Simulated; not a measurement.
# How TlCl (Pm-3m) expands on warming, part 2 of 3

Wanted: α(T), C_P(T) and B(T) of TlCl in the quasi-harmonic approximation.

DFT RPBE, scalar-relativistic, plane waves, PAW.

So far. Step 2 (A first coarse run): The start is under 3.5 GPa at this level and looks like an insulator or semiconductor on this mesh.

The database entry behind the starting cell differs from later determinations by our own check (0.1 to 0.3 % short, probably kX units), so it need not match the best structure at ambient conditions.

## Step 4: A second relaxation

The relaxation is run once more from where the first one ended, as the script does after a large change of volume or of the gap, with mesh and occupations reviewed.

File input.yaml:

```yaml
crystal:
  lattice:
    - [4.0458263245, 0.0, 0.0]
    - [0.0, 4.0458263245, 0.0]
    - [0.0, 0.0, 4.0458263245]
  atoms:
    - { symbol: Tl, position: [0.0, 0.0, 0.0] }
    - { symbol: Cl, position: [0.5, 0.5, 0.5] }
kpoints:
  mp_grid: { grid: [6, 6, 6] }
hamiltonian:
  xc: rpbe
scf:
  occupations: { method: gaussian, width: 0.02 }
  lower_state_search: "off"
output:
  forces: true
  stress: true
  eigenvalues: true
  write_density: true
  write_potential: true
  elf: true
  volumetric_format: npy
relax:
  adjacent_minimum: "off"
  f_tol: 0.005
  max_steps: 80
  cell: { stress_tol: 0.05 }
```

Launch:

```
dft run input.yaml --threads 8 --pin off --max-ram 16384MiB --backend cpu --events-out ev --progress --plain --runs-dir out
```

Numbers of over 12 decimals in the logs are rounded to 6 here.

What it wrote:

```text
[...]
Crystal: 2 atoms, lattice volume = 66.225 Å³
Basis set: ecut = 420 eV, 1309 PW (Γ), exchange–correlation on 60×60×60 points (8 copies of the dense FFT grid, shifted against one another)
Bands: 14, of which v1, the nominal top of the filled ones, is band 10 counted from 1 (9 counted from 0)
Symmetry: 48 space group operations
[...]
k-points: 20 of 216
[...]
SCF iter   1: F=—  HF=-12544.424889 eV  |F-HF|=—  |Δ(HF+E_count)|=         —  Δρ=3.57e-3  dr2=1.40e-2  ethr=1.77e-3  ⟨swp⟩=6.3  Hψ=1590  notcnv=0
[...]
SCF iter   6: F=-12544.421740 eV  HF=-12544.421740 eV  |F-HF|=3.15e-8  |Δ(HF+E_count)|=   2.84e-6  Δρ=5.12e-6  dr2=2.01e-8  ethr=5.00e-10  ⟨swp⟩=11.0  Hψ=2196  notcnv=0
SCF 1 converged in 6 iterations: F = -12544.421740 eV  dr2 = 2.01e-8
[...]
relax step   1: F+E_penalty+E_count = -12544.42174034 eV  Δ(F+E_penalty+E_count) = +0.000e0 eV  max|allowed force component| = 3.418e-30 eV/Å  Δτ_max = 0.0000 Å  P = -0.011 GPa  Ω = 66.225 Å³  (6 SCF iters, dr2 threshold 1.00e-7 eV, accepted)
[...]
SCF iter   8: F=-12544.421740 eV  HF=-12544.421740 eV  |F-HF|=1.82e-12  |Δ(HF+E_count)|=  2.00e-11  Δρ=8.60e-8  dr2=5.68e-12  ethr=1.00e-12  ⟨swp⟩=5.0  Hψ=1134  notcnv=0
SCF 2 converged in 8 iterations: F = -12544.421740 eV  dr2 = 5.68e-12
relax step   2: F+E_penalty+E_count = -12544.42174036 eV  Δ(F+E_penalty+E_count) = -1.602e-8 eV  max|allowed force component| = 1.085e-30 eV/Å  Δτ_max = 0.0000 Å  P = -0.011 GPa  Ω = 66.225 Å³  stress off target by 1.10e-2 GPa  SCF on the basis re-selected at this cell (its energy is not comparable with the rows above)  (8 SCF iters)
[...]
SCF converged after 8 iterations
Free energy (F): -12544.421740 eV
[...]
Internal energy: -12544.421740 eV  (E = F + TS)
E sigma→0 (E₀):  -12544.421740 eV
Fermi energy:    4.660350 eV
[...]
--- Stress (GPa, compression-positive) ---
       -0.011015      -0.000000       0.000000
        0.000000      -0.011015      -0.000000
        0.000000       0.000000      -0.011015
  P = ⅓ Tr σ = -0.0110 GPa (-0.110 kbar)
--- Band table (eV; the first three rows and the last of 20) ---
  k-point 0: bands = [... 6 lower, -0.7945, 2.5136, 2.5136, 2.5136, 10.6603, 10.6603, 10.6603, 11.6867]
  k-point 1: bands = [... 6 lower, -0.8897, 2.5834, 2.5834, 2.6205, 8.9059, 10.4761, 10.4761, 11.8663]
  k-point 2: bands = [... 6 lower, -1.0889, 2.7296, 2.7296, 3.0031, 6.9084, 10.0936, 10.0936, 12.3619]
  k-point 19: bands = [... 6 lower, 1.0085, 2.1007, 2.1007, 2.1007, 6.5491, 6.5491, 6.5491, 15.5887]
--- Relaxed structure (1 steps of the walk, 1 accepted, 1 SCFs on fresh bases) ---
[...]
cell:  # Å, volume = 66.2250 Å³
    - [4.0458263245, 0.0, 0.0]
    - [0.0, 4.0458263245, 0.0]
    - [0.0, 0.0, 4.0458263245]
  atoms:
    - { symbol: Tl, position: [0.0, 0.0, 0.0] }
    - { symbol: Cl, position: [0.5, 0.5, 0.5] }
```

It took 0.89 s on 8 threads of Arm Neoverse V1, shared host; peak memory 0.36 GiB; 4.4 s of CPU time.

Little changed from the start: no atom moved by 0.005 Å and no cell edge by 0.1 %.

Numbers from this step:

* pressure: -0.01101 GPa

ELF in the ac plane at fractional y = 0.000, with atoms of Tl within 0.2 Å of it. It is the smooth field of the valence electrons, not physical close to the nuclei.

Ten even steps from '0' (0.02) to '9' (0.44), each cell a mean:
```
01798500269940
35997400158984
99975100026899
98752000003689
66420000000256
22100000000012
00000000000000
00000000000000
55310000000145
88641000002578
99874100025799
68986300147997
02898500268951
30698500269930
```
Columns run along a (4.0 Å), rows up along c (4.0 Å). Atoms in or near the plane, at fractional coordinates: Tl at (0.00, 0.00).

Valence density in the ac plane at fractional y = 0.000, with atoms of Tl within 0.2 Å of it. It is the smooth field of the valence electrons, not physical close to the nuclei.

Ten steps, logarithmic in the rise over the least value, from '0' (0.0 e/Å³) to '9' (8.2 e/Å³), each cell a mean:
```
98752100013589
87642100013468
65431000002345
43210000001233
11100000000011
00000000000000
00000000000000
00000000000000
11000000000011
32210000000122
55321000001345
77532000012467
98752100013578
99753100014689
```
Columns run along a (4.0 Å), rows up along c (4.0 Å). Atoms in or near the plane, at fractional coordinates: Tl at (0.00, 0.00).

Electrostatic potential energy in the ac plane at fractional y = 0.000, with atoms of Tl within 0.2 Å of it. With pseudopotentials it is smooth inside the atoms' cores, unlike the true potential.

Ten even steps from '_' (-41 eV) to '@' (10 eV), each cell a mean:
```
____..++%%@@@@@@@@%%##--____
____--**%%@@@@@@@@@@%%++..__
--==**%%@@@@@@@@@@@@%%%%++--
####%%%%@@@@@@@@@@@@@@%%%%##
%%@@@@@@@@@@@@@@@@@@@@@@@@%%
@@@@@@@@@@@@@@@@@@@@@@@@@@@@
@@@@@@@@@@@@@@@@@@@@@@@@@@@@
@@@@@@@@@@@@@@@@@@@@@@@@@@@@
@@@@@@@@@@@@@@@@@@@@@@@@@@@@
%%%%%%@@@@@@@@@@@@@@@@@@%%%%
==++##%%@@@@@@@@@@@@%%%%**++
__..==##%%@@@@@@@@@@%%**--..
____..++%%@@@@@@@@@@##==____
..____==%%@@@@@@@@%%##--____
```
Columns run along a (4.0 Å; values clipped at the 3rd and 97th percentile), rows up along c (4.0 Å). Atoms in or near the plane, at fractional coordinates: Tl at (0.00, 0.00).

## Step 5: Tight relaxation

The relaxation is repeated with tighter thresholds on force and stress, since phonons are sensitive to what is left; a change of mesh or smearing in the input moves the cell too.

input.yaml, the sections that differ from step 4:

```yaml
scf:
  occupations: { method: fixed }
  lower_state_search: "off"
output:
  forces: true
  stress: true
  eigenvalues: true
relax:
  adjacent_minimum: "off"
  f_tol: 0.001
  max_steps: 60
  cell: { stress_tol: 0.01 }
# crystal, kpoints, hamiltonian: as in step 4
```

What it wrote:

```text
[...]
Crystal: 2 atoms, lattice volume = 66.225 Å³
Basis set: ecut = 420 eV, 1309 PW (Γ), exchange–correlation on 60×60×60 points (8 copies of the dense FFT grid, shifted against one another)
Bands: 14, of which v1, the nominal top of the filled ones, is band 10 counted from 1 (9 counted from 0)
Symmetry: 48 space group operations
[...]
k-points: 20 of 216
[...]
k-point 19: bands = [... 6 lower, 1.0120, 2.1026, 2.1026, 2.1026, 6.5515, 6.5515, 6.5515, 15.5931]
--- Relaxed structure (2 steps of the walk, 2 accepted, 1 SCFs on fresh bases) ---
[...]
cell:  # Å, volume = 66.2067 Å³
    - [4.045454, 0, 0]
    - [0, 4.045454, 0]
    - [0, 0, 4.045454]
  atoms:
    - { symbol: Tl, position: [0, 0, 0] }
    - { symbol: Cl, position: [0.500000, 0.500000, 0.500000] }
[key lines of the parts left out:]
SCF converged after 10 iterations
Free energy (F): -12544.421744 eV
Fermi energy:    3.368505 eV
P = ⅓ Tr σ = -0.0070 GPa (-0.070 kbar)
```

Wall time 1.1 s (8 threads); peak memory 0.36 GiB.

Little changed from the start: no atom moved by 0.005 Å and no cell edge by 0.1 %.

Numbers from this step:

```yaml
pressure: -0.006991 GPa
gap_on_the_k_mesh: 2.589 eV
volume_per_atom: 33.10 Å³/atom
```

The residual pressure is -0.0070 GPa, small enough for phonons.

## Step 6: Phonons on strained cells

The study relaxes the crystal at several strains, solves the phonons on some of them and minimises the free energy at each temperature (static energy, vibrations, the electrons in a metal, and PV under a set pressure); the q-mesh sets how far the force constants reach.

input.yaml, the sections that differ from step 5:

```yaml
crystal:
  lattice:
    - [4.0454535242, 0.0, 0.0]
    - [0.0, 4.0454535242, 0.0]
    - [0.0, 0.0, 4.0454535242]
  atoms:
    - { symbol: Tl, position: [0.0, 0.0, 0.0] }
    - { symbol: Cl, position: [0.5, 0.5, 0.5] }
output:
  eigenvalues: true
phonons:
  method: dfpt
  qmesh: [2, 2, 2]
  temperatures: { t_max: 500.0, t_step: 25 }
  thermal_expansion: {}
# kpoints, hamiltonian, scf: as in step 5
# relax: removed
```

What it wrote:

```text
The last accepted step is kept in <dir> (removed where the run ends without a failure and the disk answers)
Engine: dft, aarch64-unknown-linux-gnu
Pseudopotentials: kind: paw
Pseudopotential: Tl, paw, valence charge 13, recommended cutoff 420 eV (normal), Tl.paw
Pseudopotential: Cl, paw, valence charge 7, recommended cutoff 420 eV (normal), Cl.paw
Functional definition: RPBE
  parameter kappa = 0.804
  parameter beta = 0.066725
  exchange = rpbe_x(kappa = kappa, mu = beta*pi^2/3)
  correlation = pbe_c(beta = beta)
Crystal: 2 atoms, lattice volume = 66.207 Å³
Basis set: ecut = 487.2 eV, 1647 PW (Γ), exchange–correlation on 60×60×60 points (8 copies of the dense FFT grid, shifted against one another)
Bands: 14, of which v1, the nominal top of the filled ones, is band 10 counted from 1 (9 counted from 0)
Symmetry: 48 space group operations
Space group: Pm-3m (ITA 221), of the structure as read, at distance tolerance 4.0e-5 Å
k-points: 20 of 216
Non-local potential: Tl, projectors of the file, l = 0: 2, l = 1: 2, l = 2: 2, l = 3: 1
Non-local potential: Cl, projectors of the file, l = 0: 2, l = 1: 2, l = 2: 2
PAW form: soft (Blöchl's): semilocal exchange-correlation on the pseudo side does not see the compensation charge
PAW frozen core: Tl, regenerated for the run's functional, and the local potential with it (the file was generated under x = pbe(κ = 0.804, μ = 0.219515), c = pbe(β = 0.066725))
PAW frozen core: Cl, regenerated for the run's functional, and the local potential with it (the file was generated under x = pbe(κ = 0.804, μ = 0.219515), c = pbe(β = 0.066725))
PAW one-centre angular grid: Tl, 590 points (default); XC on 64 Gauss nodes
PAW one-centre angular grid: Cl, 110 points (default); XC on 64 Gauss nodes
Initial density: superposition of atomic densities (neutral atoms: chi_scale 0, normalization atom), corrected by the library's trained network
Initial wavefunctions: pseudopotential atomic-orbital guess
Functional: x = rpbe, c = pbe(β = 0.066725)
SCF iter   1: F=—  HF=-12544.426016 eV  |F-HF|=—  |Δ(HF+E_count)|=         —  Δρ=3.60e-3  dr2=1.43e-2  ethr=1.77e-3  ⟨swp⟩=4.3  Hψ=1256  notcnv=0  defer=25
preconditioner: auto → Resta (q_TF=auto, 2.235 Å⁻¹)  ε∞=3.4  [insulator: Δε(μ)=2.634 eV  Ē_g=13.200 eV  n_scr=18 (ndim 8)  ℏωp=20.4 eV  f_vac=0.000  ε∞_Penn≈3.4]
SCF iter   2: F=—  HF=-12544.422769 eV  |F-HF|=—  |Δ(HF+E_count)|=   3.25e-3  Δρ=1.42e-3  dr2=1.06e-3  ethr=7.14e-5  ⟨swp⟩=2.2  Hψ=543  notcnv=0  defer=34
SCF iter   3: F=—  HF=-12544.422773 eV  |F-HF|=—  |Δ(HF+E_count)|=   4.56e-6  Δρ=6.45e-4  dr2=2.69e-4  ethr=5.32e-6  ⟨swp⟩=3.0  Hψ=488  notcnv=0  defer=34
[...]
relax step   1: F+E_penalty+E_count = -12544.42289729 eV  Δ(F+E_penalty+E_count) = +0.000e0 eV  max|allowed force component| = 2.399e-30 eV/Å  Δτ_max = 0.0000 Å  (8 SCF iters, accepted)
SCF converged after 8 iterations
Free energy (F): -12544.422897 eV
Harris-Foulkes:  -12544.422897 eV  (|F-HF|=1.46e-11)
Internal energy: -12544.422897 eV  (E = F + TS)
E sigma→0 (E₀):  -12544.422897 eV
Fermi energy:    3.368503 eV
--- Per-component energies (eV) ---
  E_band       = -68.338906
  E_kinetic    = 491.341501
  E_local      = -1308.918645  (includes V_loc(G=0)·N_el)
  E_nonlocal   = 345.407793
  E_hartree    = 466.056086
  E_xc         = -338.974069
  E_vxc        = -263.536832  (∫ρ·V_xc dr)
  E_paw        = -10838.817578  (= ΣΔE_a)
  E_vpaw       = -264.745008  (= ΣTr[D̂ρ^β])
  E_aug_tail   = 0.000066  (compensation charges beyond the density's cutoff)
  E_ewald      = -1360.575143
  E_core_change = 0.057091  (= ΣΔE_core)
  E_smearing   = -0.000000  (= −TS)
  E_closure    = 0.000000  (closes the sum)
  Σ components = -12544.422897   (vs F -12544.422897, Δ=0.00e0)
--- Forces (eV/Å), atoms counted from 1 ---
  atom   1  Tl    -0.00000000     0.00000000     0.00000000
  atom   2  Cl     0.00000000    -0.00000000    -0.00000000
  max |Σ_I F_I| component: 3.62e-30 eV/Å
--- Stress (GPa, compression-positive) ---
       -0.008535       0.000000       0.000000
        0.000000      -0.008535       0.000000
        0.000000      -0.000000      -0.008535
  P = ⅓ Tr σ = -0.0085 GPa (-0.085 kbar)
--- Band table (eV; the first three rows and the last of 20) ---
  k-point 0: bands = [... 6 lower, -0.7918, 2.5155, 2.5155, 2.5155, 10.6642, 10.6642, 10.6642, 11.6887]
  k-point 1: bands = [... 6 lower, -0.8872, 2.5853, 2.5853, 2.6226, 8.9091, 10.4798, 10.4798, 11.8684]
  k-point 2: bands = [... 6 lower, -1.0867, 2.7316, 2.7316, 3.0057, 6.9111, 10.0970, 10.0970, 12.3639]
  k-point 19: bands = [... 6 lower, 1.0123, 2.1024, 2.1024, 2.1024, 6.5512, 6.5512, 6.5512, 15.5925]
── thermal expansion: 3 new cells, 3 in all ──
thermal expansion: relaxation of cell 2
thermal expansion: relaxation of cell 3
── thermal expansion: 2 new cells, 5 in all ──
thermal expansion: relaxation of cell 4
thermal expansion: phonons of cell 4
WARN: thermal expansion: vibrations_at_or_below_zero in the phonons of 1 cell: 4
this run last wrote the structure of step 1 to <dir>
--- Relaxed structure (1 steps of the walk, 1 accepted, 0 SCFs on fresh bases) ---
  F+E_penalty+E_count = -12544.42289729 eV   max|allowed force component| = 2.399e-30 eV/Å
  atoms:
    - { symbol: Tl, position: [0.0, 0.0, 0.0] }
    - { symbol: Cl, position: [0.5, 0.5, 0.5] }
--- Thermal expansion: 5 cells in 2 rounds, 0 GPa ---
  no lower state was looked for at cell 4: scf.lower_state_search: off
  not told: vibrations stand at or below zero in cell 4 (1.875 modes a cell, the lowest at -43.2 cm⁻¹): the crystal is at no minimum there, or its k-points are too few: type the crystal that it becomes, another pressure, or a denser kpoints.mp_grid, in a new run
  vibrations_at_or_below_zero in the phonons of 1 cell: 4
Error: vibrations stand at or below zero in cell 4 (1.875 modes a cell, the lowest at -43.2 cm⁻¹): the crystal is at no minimum there, or its k-points are too few: type the crystal that it becomes, another pressure, or a denser kpoints.mp_grid, in a new run
```

Run time: 24 s. Hardware: 8 threads; peak memory 0.63 GiB.

The run ended with an error.

The program's message: “vibrations stand at or below zero in cell 4 (1.875 modes a cell, the lowest at -43.2 cm⁻¹): the crystal is at no minimum there, or its k-points are too few: type the crystal that it becomes, another p …”

[end of part 2 of 3]

[Logs are printed without paths, hosts, clocks, repeated set-up lines and the standing remarks that a program may print on its own settings, such as how far it seeks lower states.]

[Hosts, paths, dates, database ids (printed as entryN), source tags and the programs' standing remarks are cut or masked in the printed files.]

[A step with changed settings may run another functional than the one named; its input shows which.]
